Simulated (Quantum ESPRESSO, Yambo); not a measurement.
Two runs on NH4Br (P-43m).

The structure is cubic, space group P-43m (No. 215). Conventional cell: a = 4.000 Å, b = 4.000 Å, c = 4.000 Å, α = 90.00°, β = 90.00°, γ = 90.00°. Nearest to H lie 1 N at 1.03 Å. Nearest to Br lie 4 H at 2.44 Å. Nearest to N lie 4 H at 1.03 Å. Farther neighbours and most contacts between anions are not listed.

```xyz
6
Lattice="4.0000 0.0000 0.0000 0.0000 4.0000 0.0000 0.0000 0.0000 4.0000" Properties=species:S:1:pos:R:3 pbc="T T T"
H     0.5920    0.5920    0.5920
H     0.5920    3.4080    3.4080
H     3.4080    3.4080    0.5920
H     3.4080    0.5920    3.4080
Br    2.0000    2.0000    2.0000
N     0.0000    0.0000    0.0000
```

The cell and positions come from the Crystallography Open Database and are kept as given unless a step says otherwise.

The first (Yambo, G0W0 on PBEsol, norm-conserving files, 4×4×4 mesh, 116 bands, screening to 142.9 eV, Godby-Needs plasmon pole) moved the gap on the mesh from 4.10 eV to 6.52 eV.

What gap does the second give (Yambo, one-shot COHSEX on PBEsol, norm-conserving files, 4×4×4 mesh, 116 bands, screening to 142.9 eV, static)?

7.79 eV, that is +1.27 eV from the first. The static limit lacks the factor Z and usually overshoots.

In the one-shot COHSEX run levels were corrected at 2 k points alone, so a gap called «on the mesh» is the least over those, and an edge elsewhere would be missed.

The 4×4×4 mesh is coarse for this cell, which bears on the long-range parts of exchange and screening.

Measured cost of this study's runs, whether or not they are used above (PBEsol, H4BrN, 6 atoms, cutoff 72 Ry), all on 4 MPI ranks of Arm Neoverse V1, shared host:

| program | run | k-mesh | bands | wall time |
| --- | --- | --- | --- | --- |
| Quantum ESPRESSO's pw.x | SCF | 6×6×6 | – | 6.3 s |
| Quantum ESPRESSO's pw.x | states at fixed density | 4×4×4 | 274 | 43 s |

Each time is that of one step. Some steps read the files of earlier runs, which need not all be listed here.

[Paths, hosts, dates, memory and timing lines, banners, echoed tables and standing remarks are left out of the program output.]

[Logs are printed without paths, hosts, clocks, repeated set-up lines and the standing remarks that a program may print on its own settings, such as how far it seeks lower states.]

[Runs of the session that timed out or met a known fault of the program may be left out.]

[Hosts, paths, dates, database ids (printed as entryN), source tags and the programs' standing remarks are cut or masked in the printed files.]

[This study's Quantum ESPRESSO runs used version 7.5.]
